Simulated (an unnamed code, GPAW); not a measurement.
# Energy-loss spectra of AsN (model structure) at finite momentum

What would EELS show for AsN (model structure) at finite q? The cell was made here by substitution or stacking, whether or not such a phase is known. The cell is first relaxed with the unnamed code.

Method: DFT, revPBE, plane-wave PAW (GPAW data sets), scalar-relativistic, RPA, finite momentum transfer, in GPAW 26.7.0.

**1. Set-up**

The cell holds 4 atoms: 2 As and 2 N. Cell: a = 3.985 Å, b = 3.010 Å, c = 27.888 Å, α = 90.0°, β = 90.0°, γ = 90.0°. All P replaced by N in a single layer of AsP. Vacuum lies along c. The height across the vacuum is the one that the program set for its solve, not the one typed.

**2. Relaxation**

Spectra hang on bond lengths, so the cell is first brought to its minimum.

This step: DFT, revPBE, plane-wave PAW, default files, scalar-relativistic, relaxation (unnamed code).

input.yaml reads:

```yaml
crystal:
  lattice:
    - [3.98453391, 0.0, 0.0]
    - [0.0, 3.00964392, 0.0]
    - [0.0, 0.0, 18.38614449]
  atoms:
    - { symbol: As, position: [0.65624906, 0.5, 0.55558697] }
    - { symbol: As, position: [0.47109354, 0.5, 0.44441303] }
    - { symbol: "N", position: [-5.0e-09, 0.0, 0.54982135] }
    - { symbol: "N", position: [0.127342605, 0.0, 0.45017865] }
  periodic: [true, true, false]
kpoints:
  mp_grid: { grid: [6, 7, 1] }
scf:
  occupations: { method: fermi_dirac, width: 0.05 }
hamiltonian:
  xc: revpbe
output:
  forces: true
  stress: true
relax:
  f_tol: 0.02
  max_steps: 50
  cell: {}
```

The run is started by

```
dft run input.yaml --threads 1 --pin off --max-ram 4096MiB --backend cpu --events-out ev --progress --plain --runs-dir out
```

Numbers of over 12 decimals in the logs are rounded to 6 here.

The log of the run:

```text
[...]
F+E_penalty+E_count = -10488.30310436 eV   max|allowed force component| = 2.145e-3 eV/Å   (the final SCF, on the basis selected at the relaxed cell)
  cell:  # Å, volume = 336.2018 Å³
    - [4.067201, 0, 0]
    - [0, 2.964048, 0]
    - [0, 0, 27.888120]
  atoms:
    - { symbol: As, position: [0.716419, 0.500000, 0.370811] }
    - { symbol: As, position: [0.410923, 0.500000, 0.288471] }
    - { symbol: N, position: [0.00753116, 0, 0.354248] }
    - { symbol: N, position: [0.119811, 0, 0.305034] }
[key lines of the parts left out:]
SCF converged after 5 iterations
Free energy (F): -10488.303104 eV
Fermi energy:    -4.264716 eV
P = ½ c Tr σ = 0.0107 N/m
```

The job ended after 3 min (1 thread of Arm Neoverse N1, shared host; peak memory 0.54 GiB).

With the open boundary the program solves in a cell lengthened to 27.9 Å along the normal; volumes below are of that cell.

Step by step:

| step | energy less that of the first step (eV) | largest force component (eV/Å) | volume (Å³) |
| --- | --- | --- | --- |
| 1 | 0.0000 | 5.3590 | 334.44 |
| 2 | -0.9096 | 1.8665 | 342.51 |
| 3 | -1.7231 | 0.9053 | 340.71 |
| 4 | -0.6557 | 9.5746 | 335.00 |
| 5 | -1.8511 | 0.3439 | 334.37 |
| 6 | -1.8655 | 0.1725 | 334.26 |
| 7 | -1.8679 | 0.0377 | 333.93 |
| 8 | -1.8673 | 0.0458 | 335.60 |
| 9 | -1.8680 | 0.0056 | 335.06 |
| 10 | -1.8679 | 0.0031 | 335.34 |
| 11* | -1.8687 | 0.0027 | 335.34 |
| 12 | -1.8685 | 0.0022 | 336.20 |
| 13* | -1.8688 | 0.0021 | 336.20 |

Relaxation steps marked * repeat the geometry before them on a plane-wave basis chosen anew for their cell, so energy and pressure can jump there. Relaxation step 4 was tried and not accepted.

The run keeps the 4 symmetry operations that it works with, so distortions that break them were not tested.

| cell as run | before | after | change |
| --- | --- | --- | --- |
| a (Å) | 3.985 | 4.067 | +2.1 % |
| b (Å) | 3.010 | 2.964 | -1.5 % |

The atoms that moved most (Å, along periodic axes as changes of fractional coordinates times the final cell, across vacuum about the mean position):

| atom | dx | dy | dz | length |
| --- | --- | --- | --- | --- |
| As1 | 0.245 | 0.000 | 0.126 | 0.275 |
| As2 | -0.245 | 0.000 | -0.126 | 0.275 |
| N3 | 0.031 | 0.000 | -0.230 | 0.232 |
| N4 | -0.031 | 0.000 | 0.230 | 0.232 |

Final coordinates:

```cif
data_structure
_symmetry_space_group_name_H-M 'P 1'
_symmetry_Int_Tables_number 1
_cell_length_a 4.0672
_cell_length_b 2.9640
_cell_length_c 27.8881
_cell_angle_alpha 90.000
_cell_angle_beta 90.000
_cell_angle_gamma 90.000
_cell_volume 336.20
loop_
_atom_site_label
_atom_site_type_symbol
_atom_site_fract_x
_atom_site_fract_y
_atom_site_fract_z
_atom_site_occupancy
As1 As 0.71642 0.50000 0.37081 1
As2 As 0.41092 0.50000 0.28847 1
N3 N 0.00753 0.00000 0.35425 1
N4 N 0.11981 0.00000 0.30503 1
```

The relaxation ends with a largest force component of 0.0021 eV/Å.

**3. Ground state**

The self-consistent density comes first; it also tells whether there is a gap, which decides the occupations and the need for a Drude term.

This step: DFT, revPBE, plane-wave PAW (GPAW data sets), scalar-relativistic, ground state (GPAW 26.7.0).

The cell differs from the one that the last finished run ended in (c 27.888 → 18.386 Å).

gs.py reads:

```python
from ase import Atoms
from ase.dft.bandgap import bandgap
from gpaw import GPAW, PW, FermiDirac

atoms = Atoms(['As', 'As', 'N', 'N'],
              cell=[[4.067200642800, 0.000000000000, 0.000000000000],
                    [0.000000000000, 2.964047962400, 0.000000000000],
                    [0.000000000000, 0.000000000000, 18.386144490000]],
              scaled_positions=[[0.716419436800, 0.500000000000, 0.562446194900],
                                [0.410923163200, 0.500000000000, 0.437553805100],
                                [0.007531157200, 0.000000000000, 0.537323440300],
                                [0.119811442800, 1.000000000000, 0.462676559700]],
              pbc=[True, True, False])
atoms.calc = GPAW(mode=PW(400), xc='revPBE', kpts={'size': (6, 8, 1), 'gamma': True},
                  occupations=FermiDirac(0.05), maxiter=150, txt='gs.txt')
print('energy (eV)', atoms.get_potential_energy())
print('Fermi level (eV)', atoms.calc.get_fermi_level())
print('valence electrons', atoms.calc.get_number_of_electrons())
print('gap (eV)', bandgap(atoms.calc, output=None)[0])
print('direct gap (eV)', bandgap(atoms.calc, direct=True, output=None)[0])
atoms.calc.write('gs.gpw')
```

The run is started by

```
OMP_NUM_THREADS=1 python gs.py
```

The log of the run:

```text
__  _  _
 | _ |_)|_||  |
 |__||  | ||/\| - 26.7.0

Versions:
  Python: 3.12.14
  ASE:    3.29.0
  Numpy:  2.5.5
  Scipy:  1.18.1
  Libxc:  7.0.0

Input parameters:
  mode=PW(ecut=400.0),
  kpts=MonkhorstPack(size=(6, 8, 1), gamma=True),
  maxiter=150,
  occupations=Occupations(name='fermi-dirac', width=0.05, fixmagmom=False),
  xc=XC(name='revPBE')

Diagonalizing LCAO Hamiltonian
Converting LCAO to pw mode
[...]
|         14 |         2.985 |     0.000 |
|         15 |         3.449 |     0.000 |

Gap: 0.629 eV
Transition (v -> c):
  (s=0, k=1, n=9, [0.00, 0.12, 0.00]) -> (s=0, k=9, n=10, [0.17, 0.50, 0.00])
Direct/indirect transitions are different
Direct gap: 1.425 eV
Transition at: (s=0, k=0, n=9, [0.00, 0.00, 0.00])
vacuum-level: 3.056  # V

--- standard output ---
energy (eV) -18.738294
Fermi level (eV) -1.407941
valence electrons 20.0
gap (eV) 0.628528
direct gap (eV) 1.424505
[key lines of the parts left out:]
Converged in 10 steps
Free energy:     -18.738364
dipole moment: (-11.366280, -14.870872, -0.000044)  # |e|*Ang
```

This step gave:

| Quantity | Value |
| --- | --- |
| energy | -18.74 eV |
| Fermi energy | -1.408 eV |
| gap on the k-mesh | 0.6285 eV |
| direct gap on the mesh | 1.425 eV |
| electrons | 20 |

There is a gap, 0.63 eV on this mesh (points off the mesh can give less).

**4. Bands for the response**

At the fixed density, many empty bands are solved on the mesh of the response, since the spectrum sums over them.

This step: DFT, revPBE, plane-wave PAW (GPAW data sets), scalar-relativistic, bands at fixed density (GPAW 26.7.0).

nscf.py reads:

```python
from ase.dft.bandgap import bandgap
from gpaw import GPAW, FermiDirac

calc = GPAW('gs.gpw').fixed_density(kpts={'size': (18, 24, 1), 'gamma': True}, nbands=57, convergence={'bands': 51},
                                    occupations=FermiDirac(0.001), txt='nscf.txt')
print('gap (eV)', bandgap(calc, output=None)[0])
print('direct gap (eV)', bandgap(calc, direct=True, output=None)[0])
print('top band over the Fermi level (eV)', min(calc.get_eigenvalues(kpt=k)[50] for k in range(len(calc.get_ibz_k_points()))) - calc.get_fermi_level())
calc.write('full.gpw', mode='all')
```

The run is started by

```
OMP_NUM_THREADS=1 python nscf.py
```

The log of the run:

```text
Diagonalizing LCAO Hamiltonian
Converting LCAO to pw mode
convergence criteria:
- Maximum integral of absolute [eigenst]ate change: 4e-08 eV^2 / valence electron
maximum number of iterations: 150

SCF iterations
|iter     |      energy | eigst |  dens |
|iter:   1||             | +3.56 |       |
|iter:   2||             | +2.21 |       |
|iter:   3||             | +1.15 |       |
[...]
|iter:  14||             | -6.84 |       |
|iter:  15||             | -7.24 |       |
|iter:  16||             | -7.62c|       |
SCF steps: 16
  __  _  _
 | _ |_)|_||  |
 |__||  | ||/\| - 26.7.0

Versions:
  Python: 3.12.14
  ASE:    3.29.0
  Numpy:  2.5.5
  Scipy:  1.18.1
  Libxc:  7.0.0

Input parameters:
  mode=PW(ecut=400.0),
  convergence={'bands': 51},
  gpts=array([20, 14, 90]),
  kpts=MonkhorstPack(size=(18, 24, 1), gamma=True),
  maxiter=150,
  nbands=57,
  occupations=Occupations(name='fermi-dirac', width=0.001, fixmagmom=False),
  parallel={},
  xc=XC(name='revPBE')

--- standard output ---
gap (eV) 0.628528
direct gap (eV) 1.424505
top band over the Fermi level (eV) 18.112088
```

**5. Loss at finite momentum**

The inverse dielectric function at finite momentum is what electrons and inelastic X-rays measure.

This step: DFT, revPBE, plane-wave PAW (GPAW data sets), scalar-relativistic, RPA, finite momentum transfer (GPAW 26.7.0).

eels.py reads:

```python
import numpy as np
from gpaw.response.df import DielectricFunction

df = DielectricFunction('full.gpw', frequencies={'type': 'nonlinear', 'domega0': 0.03, 'omega2': 8},
                        ecut=30,
                        eta=0.1,
                        nbands=51,
                        truncation='2D',
                        txt='df.txt')
for i, q_c in enumerate([[0.0000000000, 0.0833333333, 0.0000000000], [0.0000000000, 0.2500000000, 0.0000000000], [0.0000000000, 0.5000000000, 0.0000000000]]):
    df.get_eels_spectrum(xc='RPA', q_c=np.array(q_c), filename=f'eels_{i}.csv')
```

The run is started by

```
OMP_NUM_THREADS=1 python eels.py
```

The log of the run:

```text
Using integrator: PointIntegrator
NonLinearFrequencyDescriptor(from 0.000 to 43.235 eV, 446 points)
Nonperiodic BCs:  [False False  True]
Using integrator: PointIntegrator
NonLinearFrequencyDescriptor(from 0.000 to 43.235 eV, 446 points)
Nonperiodic BCs:  [False False  True]

Calculating chi0 body with:
    Ground state adapter containing:
    Number of spins: 1
    Number of kpoints: 432
    Number of irreducible kpoints: 130
    Number of completely occupied states: 10
    Number of partially occupied states: 10

    Linear response parametrization:
    q_c: [0.0, 0.0833333333, 0.0]
    Number of frequency points: 446
    Planewave cutoff: 30.0
    Number of bands: 51
    Number of planewaves: 83
    Broadening (eta): 0.1

Integrating chi0 body.

Symmetries of q_c:
    Direct symmetries (Uq -> q): 1
    Indirect symmetries (TUq -> q): 1
In total 2 allowed symmetries.

240 groups of equivalent kpoints. 44.444444% reduction.

Integral kind: spectral function
```

This step gave:

```
centre of weight of the strongest loss peak in the window : 13.02 eV
```

The loss function −Im 1/ε(q,E) has structure finer than the step of the table below, so its rows give means over 0.5 eV, whole bins alone (the curve runs from 0 to 18.0 eV). Peaks (eV: height): q = 0.18 Å⁻¹ 6.18: 0.468, 12.50: 1.27; q = 0.53 Å⁻¹ 13.86: 0.467, 16.03: 0.516; q = 1.06 Å⁻¹ 8.89: 0.116, 12.26: 0.182, 14.87: 0.225, 15.83: 0.246.

The momentum lies along (0.00, 1.00, 0.00); shown as far as the bands summed reach, 18 eV; for a sheet the height is as the program scales it. The loss function −Im 1/ε(q,E) by energy loss; means over each step:

| energy loss (eV) | q = 0.18 Å⁻¹ | q = 0.53 Å⁻¹ | q = 1.06 Å⁻¹ |
| --- | --- | --- | --- |
| 0.5 | 0.00155 | 4.3e-4 | 2.2e-4 |
| 1.0 | 0.00379 | 0.00113 | 5.0e-4 |
| 1.5 | 0.0128 | 0.00260 | 9.6e-4 |
| 2.0 | 0.0545 | 0.00701 | 0.00334 |
| 2.5 | 0.116 | 0.0128 | 0.00688 |
| 3.0 | 0.115 | 0.0225 | 0.0113 |
| 3.5 | 0.141 | 0.0396 | 0.0231 |
| 4.0 | 0.150 | 0.0730 | 0.0557 |
| 4.5 | 0.225 | 0.117 | 0.0519 |
| 5.0 | 0.222 | 0.125 | 0.0429 |
| 5.5 | 0.281 | 0.0992 | 0.0436 |
| 6.0 | 0.412 | 0.0852 | 0.0405 |
| 6.5 | 0.350 | 0.1000 | 0.0530 |
| 7.0 | 0.333 | 0.148 | 0.0672 |
| 7.5 | 0.367 | 0.122 | 0.0666 |
| 8.0 | 0.342 | 0.126 | 0.102 |
| 8.5 | 0.460 | 0.142 | 0.101 |
| 9.0 | 0.483 | 0.170 | 0.106 |
| 9.5 | 0.554 | 0.152 | 0.0875 |
| 10.0 | 0.626 | 0.163 | 0.0835 |
| 10.5 | 0.745 | 0.176 | 0.104 |
| 11.0 | 0.921 | 0.186 | 0.115 |
| 11.5 | 1.07 | 0.226 | 0.143 |
| 12.0 | 1.15 | 0.298 | 0.166 |
| 12.5 | 1.24 | 0.327 | 0.171 |
| 13.0 | 1.14 | 0.369 | 0.147 |
| 13.5 | 1.15 | 0.440 | 0.153 |
| 14.0 | 0.991 | 0.440 | 0.176 |
| 14.5 | 0.880 | 0.385 | 0.196 |
| 15.0 | 0.937 | 0.397 | 0.213 |
| 15.5 | 0.853 | 0.424 | 0.206 |
| 16.0 | 0.697 | 0.495 | 0.233 |
| 16.5 | 0.623 | 0.446 | 0.219 |
| 17.0 | 0.666 | 0.469 | 0.215 |
| 17.5 | 0.561 | 0.505 | 0.209 |

**6. Results**

```json
{
  "centre of weight of the strongest loss peak in the window (loss at finite momentum, q = 0.18 per Å)": "13.0 eV"
}
```

In words: At q = 0.18 Å⁻¹ the loss function has distinct maxima near 12.5 eV, 13.4 eV, 15.2 eV and 16.9 eV. Heights and fine structure depend on the k-mesh and the broadening typed. The window ends at 18 eV, and stronger loss can lie above it. Excitons are missing, and the revPBE gap shifts the onset of loss.

[Machine, clock and banner lines and Python warnings are left out of the logs.]

[Logs are printed without paths, hosts, clocks, repeated set-up lines and the standing remarks that a program may print on its own settings, such as how far it seeks lower states.]

[Hosts, paths, dates, database ids (printed as entryN), source tags and the programs' standing remarks are cut or masked in the printed files.]
